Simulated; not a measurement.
**InP (F-43m): phonons and vibrational spectra**

Wanted: phonon frequencies of InP (F-43m) and what follows from them.

Method: DFT PBE, scalar-relativistic, plane waves, PAW.

Most raw output is cut from this account.

The database entry behind the starting cell differs from later determinations by our own check (0.1 to 0.3 % short, probably kX units), so it need not match the best structure at ambient conditions.

In doubt: the program warns that the response may not be converged on this k-mesh (step 5), which bears on the force constants and all frequencies.

## (1) Set-up

The structure is cubic, space group F-43m (No. 216). The conventional cell has a = 5.861 Å, b = 5.861 Å, c = 5.861 Å, α = 90.00°, β = 90.00°, γ = 90.00°. Nearest to In lie 4 P at 2.54 Å. P has 4 In at 2.54 Å nearest. Farther neighbours are not listed.

Structure file:

```cif
data_structure
_symmetry_space_group_name_H-M 'P 1'
_symmetry_Int_Tables_number 1
_cell_length_a 4.1444
_cell_length_b 4.1444
_cell_length_c 4.1444
_cell_angle_alpha 60.000
_cell_angle_beta 60.000
_cell_angle_gamma 60.000
_cell_volume 50.33
loop_
_atom_site_label
_atom_site_type_symbol
_atom_site_fract_x
_atom_site_fract_y
_atom_site_fract_z
_atom_site_occupancy
In1 In 0.00000 0.00000 0.00000 1
P2 P 0.25000 0.25000 0.25000 1
```

## (2) Bringing the structure to rest, k-mesh 8×8×8

The cell and atoms are relaxed, since residual forces and stress would shift the frequencies.

input.yaml reads:

```yaml
crystal:
  lattice:
    - [0.0, 2.9305, 2.9305]
    - [2.9305, 0.0, 2.9305]
    - [2.9305, 2.9305, 0.0]
  atoms:
    - { symbol: In, position: [0.0, 0.0, 0.0] }
    - { symbol: P, position: [0.25, 0.25, 0.25] }
kpoints:
  mp_grid: { grid: [8, 8, 8] }
hamiltonian:
  xc: pbe
scf:
  occupations: { method: gaussian, width: 0.02 }
output:
  forces: true
  stress: true
  eigenvalues: true
  write_density: true
  write_potential: true
  elf: true
  volumetric_format: npy
relax:
  adjacent_minimum: "off"
  f_tol: 0.005
  max_steps: 80
  cell: { stress_tol: 0.05 }
```

The run is started by

```
$ dft run input.yaml --threads 4 --pin off --max-ram 7168MiB --backend cpu --events-out ev --progress --plain --runs-dir out
```

Wall time 2.4 s (4 threads of Intel Xeon 6975P-C (Granite Rapids), shared host); peak memory 0.42 GiB.

The steps of the relaxation:

| step | energy less that of the first step (eV) | largest force component (eV/Å) | pressure (GPa) | volume (Å³) |
| --- | --- | --- | --- | --- |
| 1 | 0.0000 | 0.0000 | 3.34 | 50.33 |
| 2 | -0.0245 | 0.0000 | -0.34 | 53.21 |
| 3 | -0.0249 | 0.0000 | -0.03 | 52.93 |
| 4* | -0.0255 | 0.0000 | -0.03 | 52.93 |

Relaxation steps marked * repeat the geometry before them on a plane-wave basis chosen anew for their cell, so energy and pressure can jump there.

The run keeps the 24 symmetry operations that it works with, so distortions that break them were not tested.

| conventional cell, symmetrised | before | after | change |
| --- | --- | --- | --- |
| a (Å) | 5.861 | 5.960 | +1.7 % |
| b (Å) | 5.861 | 5.960 | +1.7 % |
| c (Å) | 5.861 | 5.960 | +1.7 % |
| volume (Å³/atom) | 25.17 | 26.46 | +5.2 % |

The relaxed structure:

```xyz
2
Lattice="0.0000 2.9800 2.9800 2.9800 0.0000 2.9800 2.9800 2.9800 0.0000" Properties=species:S:1:pos:R:3 pbc="T T T"
In    0.0000    0.0000    0.0000
P     1.4900    1.4900    1.4900
```

Numbers from this step:

```yaml
pressure: -0.02857 GPa
gap_on_the_k_mesh: 0.4404 eV
volume_per_atom: 26.46 Å³
direct_gap_on_mesh: 0.4404 eV
```

Valence density in the ac plane of a cell with a along [110], b along [-110] and c along [001] of the cube at fractional y = 0.500, with atoms of In and P within 0.2 Å of it. It is the smooth field of the valence electrons, not physical close to the nuclei.

Ten steps, logarithmic in the rise over the least value, from '0' (0 e/Å³) to '9' (11 e/Å³), each cell a mean:
```
000000000000000000000000
000000000000000000000000
000000000000000000000000
000000100000000000100000
000012211000000012211000
000134542100000134542100
001357874210001357874210
112479985211112479985211
222469985322222469985322
333346754333333346754333
344333333344344333333344
134321112342134321112342
233210012343233210012343
433100001234433100001234
322100000123322100000123
111000000011111000000011
```
Columns run along a (8.4 Å), rows up along c (6.0 Å), edges of the conventional cell, whose origin can differ from the input's. Atoms in or near the plane, at fractional coordinates: In at (0.75, 0.50), In at (0.25, 0.50), P at (0.50, 0.25), P at (0.00, 0.25).

ELF in the ac plane of a cell with a along [110], b along [-110] and c along [001] of the cube at fractional y = 0.500, with atoms of In and P within 0.2 Å of it. It is the smooth field of the valence electrons, not physical close to the nuclei.

Ten even steps from '_' (0.00) to '@' (0.87), each cell a mean:
```
::::..______________..::::::..______________..::
________________________________________________
________________________________________________
________..........______________..........______
______..::::::::::..__________..::::::::::..____
____..::::::::::::::..______..::::::::::::::..__
....::::::..__::::::::......::::::..__::::::::..
====--::..______::::--======--::..______::::--==
%%##++::..____..::--**%%%%##++::..____..::--**%%
@@@@%%==::::..::--**@@@@@@@@%%==::::..::--**@@@@
==%%@@##--::::::++@@@@**==%%@@##--::::::++@@@@**
__==@@%%++::::--##@@##..__==@@%%++::::--##@@##..
..==%%##==::..--**%%##....==%%##==::..--**%%##..
##%%%%**--____..==##%%####%%%%**--____..==##%%##
%%%%**--..______::++##%%%%%%**--..______::++##%%
**++--..__________::==****++--..__________::==**
```
Columns run along a (8.4 Å), rows up along c (6.0 Å), edges of the conventional cell, whose origin can differ from the input's. Atoms in or near the plane, at fractional coordinates: In at (0.75, 0.50), In at (0.25, 0.50), P at (0.50, 0.25), P at (0.00, 0.25).

Electrostatic potential energy in the ac plane of a cell with a along [110], b along [-110] and c along [001] of the cube at fractional y = 0.500, with atoms of In and P within 0.2 Å of it. With pseudopotentials it is smooth inside the atoms' cores, unlike the true potential.

Ten even steps from '_' (-49 eV) to '@' (11 eV), each cell a mean:
```
@@@@@@@@@@@@@@@@@@@@@@@@@@@@@@@@@@@@@@@@@@@@@@@@
@@@@@@@@@@@@@@@@@@@@@@@@@@@@@@@@@@@@@@@@@@@@@@@@
@@@@@@@@@@@@@@@@@@@@@@@@@@@@@@@@@@@@@@@@@@@@@@@@
@@@@@@@@@@@@@@@@@@@@@@@@@@@@@@@@@@@@@@@@@@@@@@@@
@@@@@@@@@@%%%%%%@@@@@@@@@@@@@@@@@@%%%%%%@@@@@@@@
@@@@@@%%##++++**%%@@@@@@@@@@@@%%##++++**%%@@@@@@
@@@@@@##==::::--**%%@@@@@@@@@@##==::::--**%%@@@@
@@@@@@**--..::::==%%@@@@@@@@@@**--..::::==%%@@@@
@@@@%%##--::..::++%%@@@@@@@@%%##--::..::++%%@@@@
**##%%%%++----==##%%%%##**##%%%%++----==##%%%%##
__--##%%%%######%%%%++..__--##%%%%######%%%%++..
____++%%@@@@@@@@@@##::______++%%@@@@@@@@@@##::__
__..**@@@@@@@@@@@@%%--____..**@@@@@@@@@@@@%%--__
--++%%@@@@@@@@@@@@@@##----++%%@@@@@@@@@@@@@@##--
%%%%@@@@@@@@@@@@@@@@@@%%%%%%@@@@@@@@@@@@@@@@@@%%
@@@@@@@@@@@@@@@@@@@@@@@@@@@@@@@@@@@@@@@@@@@@@@@@
```
Columns run along a (8.4 Å; values clipped at the 3rd and 97th percentile), rows up along c (6.0 Å), edges of the conventional cell, whose origin can differ from the input's. Atoms in or near the plane, at fractional coordinates: In at (0.75, 0.50), In at (0.25, 0.50), P at (0.50, 0.25), P at (0.00, 0.25).

In this step the volume went from 25.17 to 26.46 Å³/atom.

## (3) Relaxation, k-mesh 10×10×10

The relaxation is repeated from its end, on the mesh and smearing that suit the cell and gap now reached.

input.yaml, the sections that differ from step 2:

```yaml
crystal:
  lattice:
    - [0.0, 2.9800342132, 2.9800342132]
    - [2.9800342132, 0.0, 2.9800342132]
    - [2.9800342132, 2.9800342132, 0.0]
  atoms:
    - { symbol: In, position: [0.0, 0.0, 0.0] }
    - { symbol: P, position: [0.25, 0.25, 0.25] }
kpoints:
  mp_grid: { grid: [10, 10, 10] }
# hamiltonian, scf, output, relax: as in step 2
```

Run time: 1.3 s. Hardware: 4 threads; peak memory 0.44 GiB.

Little changed from the start: no atom moved by 0.005 Å and no cell edge by 0.1 %.

Numbers from this step:

* pressure: -0.01963 GPa
* gap on the k-mesh: 0.4409 eV
* direct gap on mesh: 0.4409 eV

In this step the volume went from 26.46 to 26.46 Å³/atom.

## (4) Relaxing to small forces for the phonons

Phonons need a cell at rest on their own settings, so the relaxation is repeated with tight tolerances on forces and stress on the k mesh and occupations of the first response run.

input.yaml, the sections that differ from step 3:

```yaml
scf:
  occupations: { method: fixed }
output:
  forces: true
  stress: true
  eigenvalues: true
relax:
  adjacent_minimum: "off"
  f_tol: 0.001
  max_steps: 60
  cell: { stress_tol: 0.01 }
# crystal, kpoints, hamiltonian: as in step 3
```

Wall time 2.5 s (4 threads); peak memory 0.44 GiB.

Little changed from the start: no atom moved by 0.005 Å and no cell edge by 0.1 %.

Numbers from this step:

- pressure: 0.003584 GPa
- gap on the k-mesh: 0.4430 eV
- volume per atom: 26.45 Å³
- direct gap on mesh: 0.4430 eV

The forces vanish by symmetry and the pressure is 0.004 GPa, within the tolerances set. The cell now holds 26.45 Å³/atom.

## (5) Zone-centre response

The zone centre is the only wavevector solved here; it holds the modes that light can see, as far as symmetry allows. The response to a homogeneous field gives the Born charges and the dielectric tensor.

input.yaml, the sections that differ from step 4:

```yaml
crystal:
  lattice:
    - [0.0, 2.9796455332, 2.9796455332]
    - [2.9796455332, 0.0, 2.9796455332]
    - [2.9796455332, 2.9796455332, 0.0]
  atoms:
    - { symbol: In, position: [0.0, 0.0, 0.0] }
    - { symbol: P, position: [0.25, 0.25, 0.25] }
output:
  eigenvalues: true
phonons:
  method: dfpt
  dielectric: true
  rigid_motions: translations
# kpoints, hamiltonian, scf: as in step 4
# relax: removed
```

Wall time 15 s (4 threads); peak memory 0.83 GiB.

Numbers from this step:

```yaml
sum_rule_residual_before_enforcement: 1.02e-4 eV/Å²
miss_of_the_charge_sum_rule: 9.06e-4 e
estimated_error_of_the_dielectric_tensor: 0.04044
estimated_error_of_the_born_charges: 0.01430 e
point_group: -43m
highest_optical_mode_at_the_zone_centre_no_lo_to_term: 284.1 cm⁻¹
lowest_optical_zone_centre_mode: 284.1 cm⁻¹
mean_high_frequency_dielectric_constant: 11.87
largest_born_charge_third_of_the_trace: 2.604 e
mean_static_dielectric_constant: 15.07
top_of_the_zone_centre_spectrum_with_the_field: 320.2 cm⁻¹
```

Without the LO-TO term. Patterns of degenerate modes are one choice out of their space. The modes at Γ (shares of kinetic energy by element, %):

| mode | frequency (cm⁻¹) | symmetry | In % | P % |
| --- | --- | --- | --- | --- |
| 1 | 0.0 | acoustic | 79 | 21 |
| 2 | 0.0 | acoustic | 79 | 21 |
| 3 | 0.0 | acoustic | 79 | 21 |
| 4 | 284.1 | T2 | 21 | 79 |
| 5 | 284.1 | T2 | 21 | 79 |
| 6 | 284.1 | T2 | 21 | 79 |

Displacements in mode 5 (284.1 cm⁻¹), the largest set to 1:
```
In1  0.00 -0.27  0.00
P2   0.00  1.00  0.00
```

Optical modes at the zone centre, without and with the macroscopic field of the longitudinal modes; each column is sorted by frequency, so a row need not hold one and the same mode. Modes with and without the field, by row:

| rank among optical modes | no field (cm⁻¹) | q along (1, 0, 0) (cm⁻¹) |
| --- | --- | --- |
| 1 | 284.1 | 284.1 |
| 2 | 284.1 | 284.1 |
| 3 | 284.1 | 320.2 |

Born charge (rows field, columns displacement) (e), principal values of the symmetric part by kind of site:

| atom | atoms with these values | low | middle | high | mean |
| --- | --- | --- | --- | --- | --- |
| In1 | 1 | 2.60 | 2.60 | 2.60 | 2.60 |
| P2 | 1 | -2.60 | -2.60 | -2.60 | -2.60 |

In full for In1:

```
2.60 0.00 0.00
0.00 2.60 0.00
0.00 0.00 2.60
```

High-frequency dielectric tensor:

```
11.87  0.00  0.00
 0.00 11.87  0.00
 0.00  0.00 11.87
```

Static dielectric tensor (ions relaxed, fixed cell):

```
15.07  0.00  0.00
 0.00 15.07  0.00
 0.00  0.00 15.07
```

Transverse modes. Infrared lines, with heights relative to the strongest:

| position (cm⁻¹) | label | relative intensity |
| --- | --- | --- |
| 284 | T2 | 100 |

Before it was imposed, the acoustic sum rule was missed by 1.0e-4 eV/Å² and the charge sum rule by 9.1e-4 e. Small misses are needed for a sound result but don't prove that mesh and cutoff are converged. The lowest optical mode is real, 284 cm⁻¹.

The log warns of the k mesh: “the force constants stand on the 10×10×10 k-mesh, whose period is 9.27 times the interband length at k = (0.0000, 0.0000, 0.0000), direct gap 0.443 eV, under 14: take them and everything formed from them as unconverged”.

## (6) Results

```yaml
space_group_after_relaxation_within_0p01_a: F-43m
volume_per_atom: 26.5 Å³
gap_on_the_k_mesh: 0.443 eV
highest_optical_mode_at_the_zone_centre_no_lo_to_term: 284 cm⁻¹
top_of_the_zone_centre_spectrum_with_the_field: 320 cm⁻¹
lowest_optical_zone_centre_mode: 284 cm⁻¹
mean_high_frequency_dielectric_constant: 11.9
mean_static_dielectric_constant: 15.1
largest_born_charge_third_of_the_trace: 2.60 e
imaginary_modes_at_gamma_the_only_wavevector_solved: none
```

**Reading.** The structure is stable against zone-centre distortions, since no mode there is imaginary; other wavevectors were not solved, so zone-boundary instabilities are untested. Without the field, the optical modes at Γ form one degenerate level at 284 cm⁻¹. No dispersion was computed. The highest mode in this list at Γ, 284.1 cm⁻¹, is mostly motion of P (79 % of the kinetic energy). With the macroscopic field of the longitudinal modes the top of the zone-centre spectrum lies at 320 cm⁻¹, against 284 cm⁻¹ without it. Lattice motion raises the mean dielectric constant from 11.87 to 15.07. The strongest infrared line is at 284 cm⁻¹. With the field response the log warns that the k mesh is coarse for the force constants too, so the frequencies may not be converged. These are harmonic frequencies at zero temperature: anharmonic shifts, linewidths and thermal expansion are left out.

[Logs are printed without paths, hosts, clocks, repeated set-up lines and the standing remarks that a program may print on its own settings, such as how far it seeks lower states.]

[Hosts, paths, dates, database ids (printed as entryN), source tags and the programs' standing remarks are cut or masked in the printed files.]
